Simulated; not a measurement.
# V_N (+1) in a 72-atom cell of AlN (P6_3mc), part 2 of 3

One charge state (+1) of a vacancy in AlN (P6_3mc), run in a cell of 72 host atoms with 1 N taken out.

Plane-wave PAW DFT, r2SCAN; relaxation and single points of a defect supercell at fixed charge in a uniform background.

So far: The structure; Relaxation, r2SCAN.

**3. Single point**

Level of this step: plane-wave PAW DFT, r2SCAN; single point of a charged defect supercell on the structure relaxed with r2SCAN; PAW set soft_1.

The relaxed structure is kept and the sampling changed to a 2×2×2 shifted mesh. This run also reports how far each state near the gap is spread.

The sampling is now a 2×2×2 shifted mesh.

Input file qp1.point/input.yaml:

```yaml
crystal:
  checkpoint: "../qp1.relax.run"
  host: checkpoint
total_charge: 1
basis:
  ecutwfc: 500
  xc_grid: 2
hamiltonian:
  xc: r2scan
  pseudopotentials: { kind: paw, paw: { folder: soft_1 } }
kpoints:
  mp_grid: { grid: [2, 2, 2], shift: [0.5, 0.5, 0.5] }
scf:
  occupations: { method: fermi_dirac, width: 0.01 }
  max_iter: 60
output:
  forces: true
  eigenvalues: true
  charged_corrections:
    epsilon: [4.49, 4.49, 4.72]
    static_epsilon: [8.15, 8.15, 9.65]
    defect_position: [0.555556, 0.444444, 0.440398]
  eigenstates: { localisation: true }
  populations: true
  band_densities: [{ bands: [v1, v1] }, { bands: [c1, c1] }]
  write_density: true
  write_potential: true
  volumetric_format: npy
checkpoint:
  read: "../qp1.relax.run"
  write: "../qp1.point.run"
  compress: false
  write_wavefunctions: false
  write_every: 100000
```

The run is started by

```
$ dft run input.yaml --threads 4 --pin off --max-ram 7536MiB --backend cpu --events-out ev --progress --plain --runs-dir out
```

Numbers of over 12 decimals in the logs are rounded to 6 here.

Log:

```text
[...]
crystal.checkpoint: the structure is that of <dir>, a `relax` run, at its step 5: its result, under r2scan at a charge of 1 e; 71 atoms read, 0 with a starting moment; crystal.structure_sha256 for this input is
[...]
Crystal: 71 atoms, lattice volume = 748.907 Å³
Basis set: ecut = 500 eV, 18913 PW (Γ), exchange–correlation on 144×144×150 points (8 copies of the dense FFT grid, shifted against one another)
Bands: 212, of which v1, the nominal top of the filled ones, is band 141 counted from 1 (140 counted from 0)
Symmetry: 1 space group operations
[...]
k-points: 4 of 8 (time reversal used)
[...]
SCF iter   6: F=-33044.858889 eV  HF=-33044.858889 eV  |F-HF|=1.02e-9  |Δ(HF+E_count)|=   1.38e-7  Δρ=3.32e-6  dr2=7.54e-8  dr2_τ=6.63e-9  ethr=3.55e-11  ⟨swp⟩=11.8  Hψ=5886  notcnv=0
SCF 1 converged in 6 iterations: F = -33044.858889 eV  dr2 = 7.54e-8
[...]
SCF converged after 6 iterations
Free energy (F): -33044.858889 eV
[...]
Internal energy: -33044.858889 eV  (E = F + TS)
E sigma→0 (E₀):  -33044.858889 eV
Fermi energy:    9.240277 eV
[...]
--- Forces (eV/Å), atoms counted from 1 ---
  atom   1  Al     0.02840142    -0.00707389    -0.05059744
  atom   2  Al    -0.04558615     0.03953864    -0.01904563
  [... 23 atoms left out ...]
  atom  26  Al     0.02624721     0.00870047     0.02450579
  [... 1 atom left out ...]
  atom  28  N     -0.03086360     0.02052531    -0.00696290
  [... 3 atoms left out ...]
  atom  32  N     -0.02583736     0.00571984     0.04063521
  atom  33  Al     0.02918802    -0.01954188    -0.03125851
  atom  34  Al    -0.02390080     0.01000448    -0.01809364
  atom  35  N     -0.03021927     0.02324905     0.02357708
  [... 3 atoms left out ...]
  atom  39  N     -0.03291489     0.02227405     0.01865768
  [... 17 atoms left out ...]
  atom  57  Al     0.00585520    -0.02586136     0.01811596
  [... 1 atom left out ...]
  atom  59  N     -0.02621390     0.01919335    -0.00965719
  [... 3 atoms left out ...]
  atom  63  N     -0.01858223     0.02327713     0.03334170
  [... 8 atoms left out ...]
  max |Σ_I F_I| component: 1.54e-2 eV/Å
[...]
F Makov-Payne    = n/a  (the rows are of the electrons' constant alone; dft place-levels tells what screens the charge)
[...]
--- Band table (eV) ---
[...]
[... further k-points left out ...]
--- Löwdin populations: 71 sites ---
  site symbol       q [e]
     0     Al      1.8536
     1     Al      1.8548
  [... 23 atoms left out ...]
    25     Al      2.0377
  [... 1 atom left out ...]
    27      N      6.0547
  [... 3 atoms left out ...]
    31      N      6.0522
    32     Al      2.0130
    33     Al      2.0414
    34      N      6.0553
  [... 3 atoms left out ...]
    38      N      6.0524
  [... 17 atoms left out ...]
    56     Al      2.0376
  [... 1 atom left out ...]
    58      N      6.0548
  [... 3 atoms left out ...]
    62      N      6.0523
  [... 8 atoms left out ...]
  spilling = 0.008414 (of n_electrons = 282.000000)
--- Band densities, each state counted as filled ---
  window                                       electrons  max residual (eV)  cut levels
  bands: [v1, v1]                               2.000000             2.1e-9           0
  bands: [c1, c1]                               2.000000             1.7e-4           0
```

The job ended after 84 s (4 threads of Intel Xeon Platinum 8259CL at 2.50GHz (Skylake/Cascade Lake), shared host; peak memory 3.8 GiB; 4.9 min of CPU time).

Under r2SCAN at a 2×2×2 shifted mesh the largest force component on this structure is 0.07 eV/Å.

From eigenstates.tsv, first k-point; energies on the run's zero. The participation number counts the atoms that a state is spread over, of 71; bands count from 0.

| spin | band | energy (eV) | occupation | participation | largest share on | share |
| --- | --- | --- | --- | --- | --- | --- |
| both | 135 | 6.237 | 2.00 | 37.9 | N62 | 0.06 |
| both | 136 | 6.350 | 2.00 | 41.2 | N38 | 0.06 |
| both | 137 | 6.419 | 2.00 | 38.2 | N23 | 0.05 |
| both | 138 | 6.480 | 2.00 | 37.0 | N23 | 0.05 |
| both | 139 | 6.571 | 2.00 | 39.1 | N54 | 0.05 |
| both | 140 | 7.280 | 2.00 | 13.3 | Al34 | 0.13 |
| both | 141 | 11.200 | 0.00 | 10.3 | Al57 | 0.19 |
| both | 142 | 11.402 | 0.00 | 11.6 | Al33 | 0.22 |
| both | 143 | 11.430 | 0.00 | 10.2 | Al34 | 0.21 |
| both | 144 | 12.803 | 0.00 | 66.3 | Al10 | 0.02 |
| both | 145 | 12.837 | 0.00 | 66.9 | Al57 | 0.02 |

Under r2SCAN at the first k-point of a 2×2×2 shifted mesh, the highest filled state is spread over 13 of 71 atoms, and the lowest empty one, 3.92 eV above it, is spread over 10 of 71 atoms.

Löwdin populations of the atoms near the centre, and their excess over far atoms of the same element, which can also hold differences between inequivalent host sites (the log counts sites from 0):

| atom | distance from the centre (Å) | electrons | excess |
| --- | --- | --- | --- |
| Al26 | 1.93 | 2.038 | 0.181 |
| Al57 | 1.94 | 2.038 | 0.181 |
| Al34 | 1.94 | 2.041 | 0.184 |
| Al33 | 1.98 | 2.013 | 0.156 |
| N28 | 3.05 | 6.055 | -0.007 |
| N59 | 3.05 | 6.055 | -0.007 |
| N32 | 3.05 | 6.052 | -0.009 |
| N63 | 3.06 | 6.052 | -0.009 |

Smooth density of the highest filled band in the ac plane at fractional y = 0.444, through the centre, with atoms of Al and N within 0.45 Å of it.

Values in Å⁻³, 13 rows by 16 columns, each cell a mean:
```
0.00 0.00 0.00 0.01 0.01 0.00 0.00 0.00 0.00 0.00 0.00 0.00 0.00 0.01 0.01 0.00
0.00 0.00 0.00 0.01 0.00 0.00 0.00 0.00 0.00 0.00 0.00 0.00 0.00 0.00 0.01 0.00
0.00 0.00 0.00 0.00 0.00 0.00 0.00 0.00 0.00 0.00 0.00 0.00 0.00 0.00 0.00 0.00
0.00 0.00 0.00 0.00 0.00 0.00 0.00 0.00 0.00 0.00 0.00 0.00 0.00 0.00 0.00 0.00
0.00 0.00 0.00 0.00 0.00 0.00 0.00 0.00 0.00 0.00 0.00 0.00 0.00 0.00 0.00 0.00
0.00 0.00 0.00 0.00 0.00 0.00 0.00 0.02 0.03 0.03 0.02 0.01 0.00 0.00 0.00 0.00
0.00 0.00 0.01 0.01 0.02 0.00 0.02 0.07 0.10 0.10 0.08 0.03 0.00 0.02 0.01 0.02
0.01 0.00 0.02 0.03 0.03 0.00 0.02 0.07 0.11 0.11 0.08 0.03 0.00 0.03 0.03 0.02
0.00 0.00 0.00 0.00 0.00 0.00 0.01 0.03 0.07 0.07 0.03 0.01 0.00 0.00 0.00 0.00
0.00 0.00 0.00 0.00 0.00 0.00 0.00 0.00 0.01 0.01 0.00 0.00 0.00 0.00 0.00 0.00
0.00 0.00 0.00 0.00 0.00 0.00 0.00 0.00 0.00 0.00 0.00 0.00 0.00 0.00 0.00 0.00
0.00 0.00 0.00 0.00 0.00 0.00 0.00 0.00 0.00 0.00 0.00 0.00 0.00 0.00 0.00 0.00
0.00 0.00 0.00 0.00 0.00 0.00 0.00 0.00 0.00 0.00 0.00 0.00 0.00 0.00 0.00 0.00
```
Columns run along a (9.3 Å), rows up along c (10.0 Å). Atoms in or near the plane, at fractional coordinates: Al at (0.22, 0.25), N at (0.22, 0.44), Al at (0.22, 0.75), N at (0.22, 0.94), Al at (0.56, 0.24), Al at (0.56, 0.75), N at (0.56, 0.94), Al at (0.89, 0.25), N at (0.89, 0.44), Al at (0.89, 0.75), N at (0.89, 0.94).

Smooth density of the lowest empty band in the ac plane at fractional y = 0.444, through the centre, with atoms of Al and N within 0.45 Å of it.

Values in Å⁻³, 13 rows by 16 columns, each cell a mean:
```
0.000 0.000 0.000 0.003 0.003 0.000 0.000 0.000 0.000 0.001 0.000 0.000 0.000 0.003 0.005 0.001
0.000 0.000 0.000 0.001 0.001 0.000 0.000 0.000 0.000 0.000 0.000 0.000 0.000 0.001 0.003 0.001
0.000 0.000 0.000 0.000 0.001 0.001 0.001 0.000 0.000 0.000 0.000 0.000 0.001 0.001 0.000 0.000
0.000 0.000 0.000 0.000 0.001 0.001 0.001 0.001 0.001 0.001 0.001 0.001 0.001 0.001 0.000 0.000
0.000 0.000 0.000 0.000 0.000 0.001 0.002 0.004 0.009 0.010 0.004 0.002 0.001 0.000 0.000 0.000
0.001 0.001 0.001 0.000 0.000 0.006 0.022 0.031 0.029 0.028 0.029 0.018 0.005 0.000 0.000 0.001
0.005 0.005 0.005 0.009 0.015 0.008 0.038 0.044 0.022 0.019 0.040 0.034 0.008 0.009 0.008 0.005
0.005 0.005 0.008 0.014 0.024 0.004 0.024 0.031 0.017 0.015 0.030 0.026 0.005 0.016 0.014 0.007
0.002 0.002 0.002 0.001 0.001 0.004 0.016 0.036 0.051 0.051 0.037 0.016 0.004 0.001 0.001 0.001
0.000 0.000 0.000 0.000 0.000 0.001 0.004 0.011 0.012 0.011 0.011 0.003 0.001 0.000 0.000 0.000
0.000 0.000 0.000 0.000 0.001 0.001 0.001 0.001 0.001 0.001 0.001 0.001 0.001 0.001 0.000 0.000
0.000 0.000 0.000 0.001 0.001 0.001 0.001 0.000 0.000 0.000 0.000 0.001 0.001 0.001 0.001 0.000
0.000 0.000 0.000 0.001 0.000 0.000 0.000 0.000 0.000 0.000 0.000 0.000 0.001 0.000 0.001 0.001
```
Columns run along a (9.3 Å), rows up along c (10.0 Å). Atoms in or near the plane, at fractional coordinates: Al at (0.22, 0.25), N at (0.22, 0.44), Al at (0.22, 0.75), N at (0.22, 0.94), Al at (0.56, 0.24), Al at (0.56, 0.75), N at (0.56, 0.94), Al at (0.89, 0.25), N at (0.89, 0.44), Al at (0.89, 0.75), N at (0.89, 0.94).

Electrostatic potential energy in the ac plane at fractional y = 0.444, through the centre, with atoms of Al and N within 0.45 Å of it. With pseudopotentials it is smooth inside the atoms' cores, unlike the true potential.

Ten even steps from '0' (-32 eV) to '9' (12 eV), each cell a mean:
```
87784004877772006877861027
98884003888871005888960017
99997337999996348999984359
99998778999987678999987678
89976666799866766899866766
89866996689867996799759985
89976886799866886799857976
99986556899986567899976567
99998888999998889999998889
99999999999999999999999999
87889999887899999887899999
76788768876789999866787688
87785004877789999877861027
88884003888899999988950017
99997337999999999999984359
99998778999988778999987678
89976666799875656899866766
89866996689867985799758985
89976886789867985799857976
99986556899976656899976567
99998888999998778999998889
99999999999999999999999999
87889999887899999887899999
76788768876788678866887688
```
Columns run along a (9.3 Å; values clipped at the 3rd and 97th percentile), rows up along c (10.0 Å). Atoms in or near the plane, at fractional coordinates: Al at (0.22, 0.25), N at (0.22, 0.44), Al at (0.22, 0.75), N at (0.22, 0.94), Al at (0.56, 0.24), Al at (0.56, 0.75), N at (0.56, 0.94), Al at (0.89, 0.25), N at (0.89, 0.44), Al at (0.89, 0.75), N at (0.89, 0.94).

(Continued in part 3 of 3.)

[Logs are printed without paths, hosts, clocks, repeated set-up lines and the standing remarks that a program may print on its own settings, such as how far it seeks lower states.]

[Hosts, paths, dates, database ids (printed as entryN), source tags and the programs' standing remarks are cut or masked in the printed files.]

[A defect's name tells the site on which it was built; relaxed atoms can leave that site.]

[For some hosts the program warned that the k-mesh of the response run may be too coarse for force constants and the static dielectric constant; such warnings are not shown here.]
